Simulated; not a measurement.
## Cost against accuracy in the optics of FeCo (Wairauite)

How far do the settings move the optical read-outs of FeCo (Wairauite)?

Main program and level: unnamed code; DFT, PBE, plane-wave PAW, default files, scalar-relativistic, independent-particle optical response without local fields.

### Step 1. Starting point

Symmetry: Pm-3m, No. 221, cubic system. The conventional cell has a = 2.857 Å, b = 2.857 Å, c = 2.857 Å, α = 90.00°, β = 90.00°, γ = 90.00°. Nearest to Co lie 8 Fe at 2.47 Å. Nearest to Fe lie 8 Co at 2.47 Å. Farther neighbours are not listed.

### Step 2. Spectrum

The spectrum is a sum over vertical transitions between filled and empty bands at the fixed density, so many empty bands are needed.

input.yaml

```yaml
crystal:
  lattice:
    - [2.857, 0.0, 0.0]
    - [0.0, 2.857, 0.0]
    - [0.0, 0.0, 2.857]
  atoms:
    - { symbol: Co, position: [0.0, 0.0, 0.0], spin: 2.0 }
    - { symbol: Fe, position: [0.5, 0.5, 0.5], spin: 3.0 }
magnetization:
  spin_polarized: true
kpoints:
  mp_grid: { grid: [10, 10, 10] }
scf:
  occupations: { method: fermi_dirac, width: 0.05 }
hamiltonian:
  xc: pbe
  pseudopotentials: { kind: paw }
output:
  optics:
    e_range: [0, 20]
    de: 0.05
    sigma: 0.1
    drude_damping: 0.05
    nscf_kmesh: { grid: [12, 12, 12] }
    bands: { spectra_wanted_up_to: 20 }
```

Run with:

```console
$ dft run input.yaml --threads 4 --pin off --max-ram 8192MiB --backend cpu --events-out ev --progress --plain --runs-dir out
```

Numbers of over 12 decimals in the logs are rounded to 6 here.

Log:

```text
[...]
Crystal: 2 atoms, lattice volume = 23.320 Å³
Basis set: ecut = 420 eV, 461 PW (Γ)
Bands: 23, of which v1, the nominal top of the filled ones, is band 17 counted from 1 (16 counted from 0)
[...]
Space group: Pm-3m (ITA 221), of the structure as read, at distance tolerance 2.9e-5 Å
[...]
k-points: 56 of 1000
[...]
SCF 1 converged in 14 iterations: F = -9606.773595 eV  dr2 = 1.21e-13
[...]
SCF converged after 14 iterations
Magnetization: 4.5670 μB (18.7835 up, 14.2165 down)
[...]
Free energy (F): -9606.773595 eV
[...]
Fermi energy:    18.075614 eV
[...]
(head of the table of spectra)
# intraband_term = drude
# n_periodic_directions = 3
# eps1_interband_at_0(xx yy zz xy xz yz) = 184.796556 184.796556 184.796556 -0.000000 0.000000 0.000000
# eps1_interband_at_0_completed(xx yy zz) = 184.920587 184.920587 184.920587
# k_sum = mesh_cells
# eps2_relative_error = 0.0008
# drude_weight_relative_error = 0.0063
# eps1_interband_at_0_relative_error = 0.0043
# f_sum_interband_n_eff(xx yy zz) = 12.958841 12.958841 12.958841
# f_sum_interband_n_eff_momentum_only(xx yy zz) = 7.537115 7.537115 7.537115
# fermi_ev = 18.080952
# fermi_mp_grid = 12 12 12
# fermi_mp_shift = 0 0 0
# occupation_method = fermi_dirac
# smearing_width_ev = 5e-2
# drude_damping_ev = 5e-2
# drude_plasma_energy_squared_ev2(xx yy zz xy xz yz) = 41.095457 41.095457 41.095457 -0.000000 -0.000000 0.000000
# drude_plasma_energy_ev(xx yy zz) = 6.410574 6.410574 6.410574
# f_sum_intraband_n_eff(xx yy zz) = 0.695040 0.695040 0.695040
# f_sum_n_eff(xx yy zz) = 13.653881 13.653881 13.653881 of n_electrons = 33.000000
```

Run time: 1.8 min. Hardware: 4 threads of Intel Xeon at 2.50GHz (Skylake/Cascade Lake), shared host; peak memory 1.5 GiB.

This step gave:

```
magnetization                                                : 4.567 μB
absolute magnetization                                       : 4.829 μB
site moments                                                 : 1.836, 2.833 μB
main peak of the optical conductivity above 1 eV, first axis : 2.477 eV
Drude plasma energy, first axis                              : 6.411 eV
bands summed                                                 : 36
spectra valid up to                                          : 31.31 eV
program's estimate of the k-sum error in Im epsilon          : 0.08 %
electrons in the f-sum                                       : 13.65
```

The Im ε, any direction has structure finer than the step of the table below, so its rows give means over 0.5 eV, whole bins alone (the curve runs from 0.3 to 20 eV). Peaks (eV: height): 0.95: 50.5, 2.45: 34.4.

The Im ε, any direction by photon energy; means over each step:

```csv
photon energy (eV),"Im ε, any direction"
1.0,35.2
1.5,24.5
2.0,27.6
2.5,31.1
3.0,20.4
3.5,12.0
4.0,6.79
4.5,4.72
5.0,3.96
5.5,3.91
6.0,4.09
6.5,6.46
7.0,3.52
7.5,2.42
8.0,2.37
8.5,2.69
9.0,2.95
9.5,3.14
10.0,3.02
10.5,2.57
11.0,2.40
11.5,2.44
12.0,2.31
12.5,2.17
13.0,1.98
13.5,1.81
14.0,1.67
14.5,1.53
15.0,1.40
15.5,1.28
16.0,1.20
16.5,1.15
17.0,1.13
17.5,1.14
18.0,1.18
18.5,1.24
19.0,1.38
19.5,1.43
```

### Step 3. Functional LDA

The cell stays as it is, so only the potential changes with the functional.

This step: DFT, LDA, plane-wave PAW, default files, scalar-relativistic, independent-particle optical response without local fields.

Edit input.yaml of step 2 so:

```diff
@@ -15,3 +15,3 @@
 hamiltonian:
-  xc: pbe
+  xc: lda
   pseudopotentials: { kind: paw }
```

Log:

```text
[...]
Crystal: 2 atoms, lattice volume = 23.320 Å³
Basis set: ecut = 420 eV, 461 PW (Γ)
Bands: 23, of which v1, the nominal top of the filled ones, is band 17 counted from 1 (16 counted from 0)
[...]
k-points: 56 of 1000
[...]
SCF 1 converged in 14 iterations: F = -9482.526663 eV  dr2 = 6.50e-12
[...]
SCF converged after 14 iterations
Magnetization: 4.5173 μB (18.7587 up, 14.2413 down)
[...]
Free energy (F): -9482.526663 eV
[...]
Fermi energy:    17.585868 eV
[...]
(head of the table of spectra)
# intraband_term = drude
# n_periodic_directions = 3
[...]
# eps1_interband_at_0_completed(xx yy zz) = 223.069137 223.069137 223.069137
# k_sum = mesh_cells
# eps2_relative_error = 0.0010
# drude_weight_relative_error = 0.0079
# eps1_interband_at_0_relative_error = 0.0048
# f_sum_interband_n_eff(xx yy zz) = 13.001649 13.001649 13.001649
# f_sum_interband_n_eff_momentum_only(xx yy zz) = 7.591321 7.591321 7.591321
# fermi_ev = 17.599232
# fermi_mp_grid = 12 12 12
# fermi_mp_shift = 0 0 0
# occupation_method = fermi_dirac
# smearing_width_ev = 5e-2
# drude_damping_ev = 5e-2
[...]
# drude_plasma_energy_ev(xx yy zz) = 6.188131 6.188131 6.188131
# f_sum_intraband_n_eff(xx yy zz) = 0.647642 0.647642 0.647642
# f_sum_n_eff(xx yy zz) = 13.649292 13.649292 13.649292 of n_electrons = 33.000000
```

Elapsed: 1.8 min, on 4 threads; peak memory 1.5 GiB; 6.5 min of CPU time.

Read-outs, printed or worked out from the files:

| Item | Value |
| --- | --- |
| magnetization | 4.517 μB |
| absolute magnetization | 4.661 μB |
| site moments | 1.799, 2.754 μB |
| main peak of the optical conductivity above 1 eV, first axis | 2.274 eV |
| Drude plasma energy, first axis | 6.188 eV |
| spectra valid up to | 31.10 eV |
| program's estimate of the k-sum error in Im epsilon | 0.1 % |

The Im ε has structure finer than the step of the table below, so its rows give means over 0.5 eV, whole bins alone (the curve runs from 0.3 to 20 eV). Peaks (eV: height): base run 0.95: 50.5, 2.45: 34.4; functional LDA 0.85: 62.3, 2.25: 35.9.

The runs together. Table of Im ε by photon energy; means over each step:

```
photon energy (eV)  base run  functional LDA
               1.0      35.2            42.5
               1.5      24.5            29.4
               2.0      27.6            32.0
               2.5      31.1            28.9
               3.0      20.4            17.6
               3.5      12.0            11.4
               4.0      6.79            6.63
               4.5      4.72            4.62
               5.0      3.96            4.18
               5.5      3.91            4.09
               6.0      4.09            5.37
               6.5      6.46            5.49
               7.0      3.52            3.14
               7.5      2.42            2.33
               8.0      2.37            2.37
               8.5      2.69            2.66
               9.0      2.95            2.85
               9.5      3.14            3.09
              10.0      3.02            2.95
              10.5      2.57            2.50
              11.0      2.40            2.39
              11.5      2.44            2.39
              12.0      2.31            2.29
              12.5      2.17            2.13
              13.0      1.98            1.96
              13.5      1.81            1.79
              14.0      1.67            1.65
              14.5      1.53            1.51
              15.0      1.40            1.37
              15.5      1.28            1.27
              16.0      1.20            1.18
              16.5      1.15            1.13
              17.0      1.13            1.12
              17.5      1.14            1.13
              18.0      1.18            1.18
              18.5      1.24            1.25
              19.0      1.38            1.38
              19.5      1.43            1.43
```

The conductivity's main peak above 1 eV goes from 2.48 to 2.27 eV and the Drude plasma energy along the first axis goes from 6.41 to 6.19 eV, at about the same cost.

### Step 4. Outcome

* main peak of the optical conductivity above 1 eV, first axis: 2.48 eV
* Drude plasma energy, first axis: 6.41 eV

The Drude plasma energy along the first axis moves in “functional LDA” (-3 %). Along x the bare Drude plasma energy is 6.4 eV; Re ε first rises through zero at 1.52 eV, far lower, because interband transitions screen the carriers. Im ε is 24 there, so the loss peak at that energy is weak. In the base run ε includes the program's bounded estimate of what the bands above those summed add. The carriers' damping of 0.05 eV is typed, not computed; at 0.8 eV the carriers give 15 % of Im ε along the first axis; the rest comes from the sum over bands, which at low energy also holds close bands and the noise of the mesh. The magnetic state comes from one start and need not be the lowest. The Fermi-Dirac width of 0.05 eV acts as an electron temperature of 580 K in the carriers' term.

[Logs are printed without paths, hosts, clocks, repeated set-up lines and the standing remarks that a program may print on its own settings, such as how far it seeks lower states.]

[Hosts, paths, dates, database ids (printed as entryN), source tags and the programs' standing remarks are cut or masked in the printed files.]
